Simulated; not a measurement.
**The vacancy V_O in HfO2 (P2_1/c) at charge +1**

Aim: the structure, spin and electronic states of V_O in HfO2 (P2_1/c) with charge +1. The model is a cell of 96 host atoms with 1 O taken out.

Main program and level: unnamed code; plane-wave PAW DFT, PBEsol and HSE06 form with 0.3 exact exchange; relaxation and single points of a defect supercell at fixed charge in a uniform background.

## 1. Starting point

The cell holds 95 atoms: 32 Hf and 63 O. Its edges and angles: a = 10.192 Å, b = 10.355 Å, c = 10.542 Å, α = 90.0°, β = 99.6°, γ = 90.0°. It derives from HfO2 (space group P2_1/c). Nearest the centre at fractional (0.536, 0.581, 0.420): Hf73 at 2.04 Å, Hf2 at 2.05 Å, Hf87 at 2.13 Å, O90 at 2.53 Å, O22 at 2.57 Å, O92 at 2.79 Å, O81 at 2.79 Å, O11 at 2.81 Å. The cell carries charge +1.

Screening for the image-charge correction: ε∞ = principal values (4.69, 5.07, 5.10), ε0 = principal values (14.94, 18.84, 20.97), computed on the host (DFPT, PBEsol).

The cell's shortest repeat is 10.2 Å.

The total moment is held at 1 μB.

## 2. Geometry, PBEsol

Each atom starts 0.04 Å or so off its site in a random direction. Forces are taken at one point at (¼, ¼, ¼). The cell holds 1 electron fewer than the neutral one, with a uniform background that keeps it neutral on the whole. The electron count is odd, so at least one spin is unpaired; this run locks the moment at 1 μB.

File qp1_M1.relax/input.yaml:

```yaml
crystal:
  lattice:
    - [5.09606207, 0.0, -0.00164836]
    - [0.0, 5.17753054, 0.0]
    - [-0.87817712, 0.0, 5.19733713]
  atoms:
    - { symbol: Hf, position: [0.277155, 0.457022, 0.708187] }
    - { symbol: Hf, position: [0.722845, 0.957022, 0.791813] }
    - { symbol: Hf, position: [0.722845, 0.542978, 0.291813] }
    - { symbol: Hf, position: [0.277155, 0.042978, 0.208187] }
    - { symbol: O, position: [0.447132, 0.741797, 0.980022] }
    - { symbol: O, position: [0.552868, 0.241797, 0.519978] }
    - { symbol: O, position: [0.552868, 0.258203, 0.019978] }
    - { symbol: O, position: [0.447132, 0.758203, 0.480022] }
    - { symbol: O, position: [0.071295, 0.337466, 0.340782] }
    - { symbol: O, position: [0.928705, 0.837466, 0.159218] }
    - { symbol: O, position: [0.928705, 0.662534, 0.659218] }
    - { symbol: O, position: [0.071295, 0.162534, 0.840782] }
  supercell: [2, 2, 2]
  defects: [{ vacancy: 83 }]
total_charge: 1
basis:
  ecutwfc: 420
  xc_grid: 2
hamiltonian:
  xc: pbesol
  pseudopotentials: { kind: paw, paw: { folder: soft_1 }, xc_functional: pbe }
kpoints:
  mp_grid: { grid: [1, 1, 1], shift: [0.25, 0.25, 0.25] }
magnetization:
  spin_polarized: true
  initial_magnetization: 1
  spin_locking: { lock_magnetization: hard }
scf:
  occupations: { method: fixed }
  max_iter: 60
output:
  forces: true
  charged_corrections:
    epsilon: [[5.04, 0.0, 0.14], [0.0, 5.07, 0.0], [0.14, 0.0, 4.75]]
    static_epsilon: [[20.65, 0.0, 1.35], [0.0, 18.84, 0.0], [1.35, 0.0, 15.26]]
    defect_position: [0.535647, 0.581267, 0.420391]
relax:
  f_tol: 0.015
  max_steps: 60
  random_displacement: { amplitude: 0.04, seed: 1690 }
checkpoint:
  write: "../qp1_M1.relax.run"
  compress: false
  write_wavefunctions: true
  write_every: 100000
```

Launch:

```bash
dft run input.yaml --threads 32 --pin off --max-ram 84787MiB --backend cuda --events-out ev --progress --plain --runs-dir out --max-vram 78GiB
```

Numbers of over 12 decimals in the logs are rounded to 6 here.

The log of the run:

```text
[... repeated set-up lines and file paths are left out, and long positions are rounded to six places ...]
Engine: dft, aarch64-unknown-linux-gnu
Pseudopotentials: kind: paw
Pseudopotential: Hf, paw, valence charge 26, recommended cutoff 420 eV (normal), soft_1/Hf.paw
Pseudopotential: O, paw, valence charge 6, recommended cutoff 420 eV (normal), soft_1/O.paw
Functional definition: PBEsol
  exchange = pbesol_x
  correlation = pbesol_c
[...]
Crystal: 95 atoms, lattice volume = 1096.995 Å³
Basis set: ecut = 420 eV, 21487 PW (Γ), exchange–correlation on 144×144×144 points (8 copies of the dense FFT grid, shifted against one another)
Bands: 726, of which v1, the nominal top of the filled ones, is band 605 counted from 1 (604 counted from 0)
Symmetry: 1 space group operations
k-points: 1
Non-local potential: Hf, projectors of the file, l = 0: 3, l = 1: 2, l = 2: 2, l = 3: 3
Non-local potential: O, projectors of the file, l = 0: 2, l = 1: 2, l = 2: 1
PAW form: soft (Blöchl's): semilocal exchange-correlation on the pseudo side does not see the compensation charge
PAW frozen core: Hf, regenerated for the run's functional, and the local potential with it (the file was generated under x = pbe(κ = 0.804, μ = 0.219515), c = pbe(β = 0.066725))
PAW frozen core: O, regenerated for the run's functional, and the local potential with it (the file was generated under x = pbe(κ = 0.804, μ = 0.219515), c = pbe(β = 0.066725))
PAW one-centre angular grid: Hf, 590 points (default); XC on 64 Gauss nodes
PAW one-centre angular grid: O, 110 points (default); XC on 64 Gauss nodes
Initial density: superposition of atomic densities (chi_scale 0.1, normalization cell, long waves kept (reshape's long-wave potential 0.33 eV rms))
Starting moments: Σ|m| = 1 μB on 95 of 95 sites
Initial wavefunctions: pseudopotential atomic-orbital guess
[...]
Functional: x = pbesol(κ = 0.804, μ = 0.123457), c = pbesol(β = 0.046)
SCF iter   1: F=—  HF=-534711.063861 eV  |Δ(HF+E_count)|=         —  Δρ=4.92e-2 (↑4.86e-2 ↓4.92e-2)  dr2=9.02e1  dr2_m=6.62e-2  M=1.000 μB ∫|m|=1.075 μB  Hψ=3875
preconditioner: auto → Resta (q_TF=auto, 2.773 Å⁻¹)  ε∞=4.9  [insulator: Δε(μ)=0.498 eV  Ē_g=19.102 eV  n_scr=410 (ndim 8)  ℏωp=37.9 eV  f_vac=0.008  ε∞_Penn≈4.9]
spin=Collinear: Resta preconditioning applied to the charge; magnetization (m = ρ↑ − ρ↓) channel mixes plain (no charge-response kernel on spin).
SCF iter   2: F=—  HF=-534694.375470 eV  |Δ(HF+E_count)|=    1.67e1  Δρ=3.01e-2 (↑2.96e-2 ↓3.01e-2)  dr2=3.45e1  dr2_m=4.46e-2  M=1.000 μB ∫|m|=1.074 μB  Hψ=2832
[...]
SCF iter  11: F=-534683.307305 eV  HF=-534683.307304 eV  |Δ(HF+E_count)|=   3.65e-6  Δρ=6.50e-6 (↑6.46e-6 ↓6.50e-6)  dr2=1.63e-6  dr2_m=3.97e-9  M=1.000 μB ∫|m|=1.037 μB  Hψ=5134
SCF 1 converged in 11 iterations: F = -534683.307305 eV  dr2 = 1.63e-6
  greatest PAW one-centre occupation: 0.999 electrons in one spin orbital (limit 2), on the Hf atom at site 75 (counted from 0), in its partial waves of l = 3
relax step   1: F+E_penalty+E_count = -534683.30730499 eV  Δ(F+E_penalty+E_count) = +0.000e0 eV  max|allowed force component| = 2.389e0 eV/Å  Δτ_max = 0.0000 Å  (11 SCF iters, dr2 threshold 5.63e-6 eV, accepted)
[... the SCF cycles and remarks between the steps are left out from here to the last step ...]
relax step   2: F+E_penalty+E_count = -534684.74663492 eV  Δ(F+E_penalty+E_count) = -1.439e0 eV  max|allowed force component| = 1.466e0 eV/Å  Δτ_max = 0.1923 Å  (7 SCF iters, dr2 threshold 1.00e-4 eV, accepted)
relax step   3: F+E_penalty+E_count = -534685.31610569 eV  Δ(F+E_penalty+E_count) = -5.695e-1 eV  max|allowed force component| = 1.095e-1 eV/Å  Δτ_max = 0.1018 Å  (6 SCF iters, dr2 threshold 1.00e-4 eV, accepted)
relax step   4: F+E_penalty+E_count = -534685.32676656 eV  Δ(F+E_penalty+E_count) = -1.066e-2 eV  max|allowed force component| = 9.086e-2 eV/Å  Δτ_max = 0.0761 Å  (7 SCF iters, dr2 threshold 7.49e-7 eV, accepted)
relax step   5: F+E_penalty+E_count = -534685.32858640 eV  Δ(F+E_penalty+E_count) = -1.820e-3 eV  max|allowed force component| = 2.201e-2 eV/Å  Δτ_max = 0.0303 Å  (6 SCF iters, dr2 threshold 5.16e-7 eV, accepted)
[...]
SCF iter   5: F=—  HF=-534685.328784 eV  |Δ(HF+E_count)|=   1.64e-7  Δρ=1.88e-6 (↑1.88e-6 ↓1.84e-6)  dr2=1.23e-7  dr2_m=1.86e-10  M=1.000 μB ∫|m|=1.034 μB  Hψ=2425
SCF iter   6: F=-534685.328784 eV  HF=-534685.328784 eV  |Δ(HF+E_count)|=   2.25e-8  Δρ=1.12e-6 (↑1.11e-6 ↓1.12e-6)  dr2=4.17e-8  dr2_m=6.12e-11  M=1.000 μB ∫|m|=1.034 μB  Hψ=4952
SCF 6 converged in 6 iterations: F = -534685.328784 eV  dr2 = 4.17e-8
relax step   6: F+E_penalty+E_count = -534685.32878355 eV  Δ(F+E_penalty+E_count) = -1.972e-4 eV  max|allowed force component| = 3.585e-3 eV/Å  Δτ_max = 0.0080 Å  (6 SCF iters, accepted)
[...]
NSCF: frozen V_eff on 1 k-points
the band table was solved once a step of the walk had ended and its energy, with any forces and stress, was formed, with the checks that follow a solve (6023 applications of the Hamiltonian). They found nothing against the state; [...]
SCF converged after 6 iterations
Stability checked in part: among states of this total moment the steps that led to this state did not find it unstable. No probe was made; neither looks for a lower state of another moment (fixed_total_moment; see scf.lower_state_search)
Magnetization: 1.0000 μB (605.0000 up, 604.0000 down)
Absolute magnetization: 1.0347 μB (∫|ρ↑−ρ↓|, with the PAW one-centre terms)
Spin contamination: 0.0018 ħ² per cell (⟨S²⟩ above its minimum at these occupations)
Per-site moments (μB) at R_I (Å): [(0.000410986, 0.835156), (0.050373, 0.835879), (0.000473542, 0.838819), [... 6 left out ...]
Free energy (F): -534685.328784 eV
Harris-Foulkes:  -534685.328784 eV  (|F-HF|=3.38e-9)
Internal energy: -534685.328784 eV  (E = F + TS)
E sigma→0 (E₀):  -534685.328784 eV
Fermi energy:    15.379442 (↑ 15.379442, ↓ 12.822840) eV
--- Per-component energies (eV) ---
  E_band       = -1390.155305
  E_kinetic    = 23577.106865
  E_local      = -236692.317788  (includes V_loc(G=0)·N_el)
  E_nonlocal   = 5586.988155
  E_hartree    = 112420.077399
  E_xc         = -12904.678180
  E_vxc        = -13844.876303  (∫ρ·V_xc dr)
  E_paw        = -252421.928277  (= ΣΔE_a)
  E_vpaw       = -4857.262735  (= ΣTr[D̂ρ^β])
  E_aug_tail   = 0.051457  (compensation charges beyond the density's cutoff)
  E_ewald      = -174292.885349
  E_core_change = 42.256936  (= ΣΔE_core)
  E_smearing   = -0.000000  (= −TS)
  E_closure    = 0.000000  (closes the sum)
  E_deformation_potential = 22.315296  (in the stress; not in F)
  Σ components = -534685.328784   (vs F -534685.328784, Δ=0.00e0)
--- Forces (eV/Å), atoms counted from 1 ---
  atom   1  Hf     0.00044493     0.00115723     0.00107764
  atom   2  Hf     0.00261469     0.00013199     0.00243435
  [... 4 atoms left out ...]
  [... 89 more lines of this table ...]
  max |Σ_I F_I| component: 9.74e-5 eV/Å
--- Charged-cell corrections in eV (Makov–Payne, q = +1.000 e, ε = [[20.650, 0.000, 1.350], [0.000, 18.840, 0.000], [1.350, 0.000, 15.260]]) ---
  F (periodic)     = -534685.328784  (uncorrected; the corrections below are reported, never added to it)
  E_corr1          = +0.108893  (monopole, q²α_M/2ε̄L, of the cell on which ε is isotropic)
  F Makov-Payne    = -534685.219891  (F + E_corr1; no measured alignment; for a localised charge, not one spread in a band: unchecked)
  no potential alignment in this run, which stands beside a crystal: run the host's input off dft write-host-input, and read the two finished runs by dft place-levels (neither reads a slab, a wire or a sheet, whose cell leaves a vacuum)
--- Band table (eV) ---
  k-point 0 ↑: bands = ["-47.5277", "-47.4510", "-47.3992", "-47.3821", "-47.3460", "-47.3444", "-47.3392", "-47.3386", "-47.3281", [... rest cut ...]
  k-point 0 ↓: bands = ["-47.4921", "-47.3992", "-47.3973", "-47.3790", "-47.3455", "-47.3435", "-47.3379", "-47.3273", "-47.3259", [... rest cut ...]
--- Relaxed structure (6 steps of the walk, 6 accepted, 0 SCFs on fresh bases) ---
  F+E_penalty+E_count = -534685.32878355 eV   max|allowed force component| = 3.585e-3 eV/Å
  atoms:
    - { symbol: Hf, position: [0.137528, 0.226157, 0.353303] }
    - { symbol: Hf, position: [0.352539, 0.474727, 0.394496] }
    [... 4 atoms left out ...]
  [... 89 more lines of this table ...]
```

Elapsed: 8.7 s, on 1 × NVIDIA GB200 with 32 threads of Arm Neoverse V2, shared host; peak memory 2.9 GiB.

Step by step:

```csv
step,energy less that of the first step (eV),largest force component (eV/Å)
1,0.0000,2.3892
2,-1.4393,1.4659
3,-2.0088,0.1095
4,-2.0195,0.0909
5,-2.0213,0.0220
6,-2.0215,0.0036
```

The atoms that moved most (Å, from the sites as typed, ahead of the random displacement):

```csv
atom,dx,dy,dz,length
O90,-0.161,0.003,-0.048,0.168
O81,-0.048,-0.090,0.104,0.146
O11,0.037,0.092,-0.028,0.103
Hf73,0.055,0.075,-0.035,0.099
Hf2,-0.088,-0.037,-0.014,0.097
O35,-0.008,-0.061,0.057,0.084
Hf87,0.017,-0.046,0.062,0.079
O22,0.017,0.029,-0.071,0.078
```

The largest force component ends at 0.0036 eV/Å, within the tolerance of 0.015 eV/Å. The energy fell by 2.02 eV, counted from the randomly displaced start.

Neighbours of the ideal centre at the end:

```csv
atom,distance (Å)
Hf73,2.137
Hf2,2.146
Hf87,2.209
O90,2.363
O22,2.496
O81,2.653
O11,2.732
O35,2.738
O92,2.745
```

(Continued in part 2 of 2.)

[Logs are printed without paths, hosts, clocks, repeated set-up lines and the standing remarks that a program may print on its own settings, such as how far it seeks lower states.]

[Hosts, paths, dates, database ids (printed as entryN), source tags and the programs' standing remarks are cut or masked in the printed files.]

[A defect's name tells the site on which it was built; relaxed atoms can leave that site.]

[For some hosts the program warned that the k-mesh of the response run may be too coarse for force constants and the static dielectric constant; such warnings are not shown here.]
